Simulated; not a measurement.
Computed results, one entry a study.

```json
{"subject": "Ba2ZrO4 (I4/mmm) as a reference phase", "lattice_ang": [[-2.086, 2.086, 6.6623], [2.086, -2.086, 6.6623], [2.086, 2.086, -6.6623]], "atoms": [["Ba", 0.6471, 0.6471, 0.0], ["Ba", 0.3529, 0.3529, 0.0], ["Zr", 1.0, 1.0, 1.0], ["O", 0.8417, 0.8417, 0.0], ["O", 0.1583, 0.1583, 0.0], ["O", 0.5, 1.0, 0.5], ["O", 1.0, 0.5, 0.5]], "method": "plane-wave PAW DFT, PBEsol; relaxation of a reference phase for chemical potentials; PAW set soft_1", "program": "unnamed code", "settings": "cutoff 420 eV, 9×9×9 k-mesh, smearing width 0.01 eV, PAW set soft 1", "cost": "1 run, 32 s in all on 4 threads of Intel Xeon Platinum 8259CL at 2.50GHz (Skylake/Cascade Lake), shared host (the runs of this entry)", "results": {"formation_energy_from_ba_bcc_zr_hcp_and_o_o2_molecule": "-3.179 eV/atom", "volume_per_atom_start_and_end": "17.11 and 16.57 Å³", "cell_vectors_at_the_end_lengths": "7.286, 7.286, 7.286 Å"}}
```

[Logs are printed without paths, hosts, clocks, repeated set-up lines and the standing remarks that a program may print on its own settings, such as how far it seeks lower states.]

[Hosts, paths, dates, database ids (printed as entryN), source tags and the programs' standing remarks are cut or masked in the printed files.]
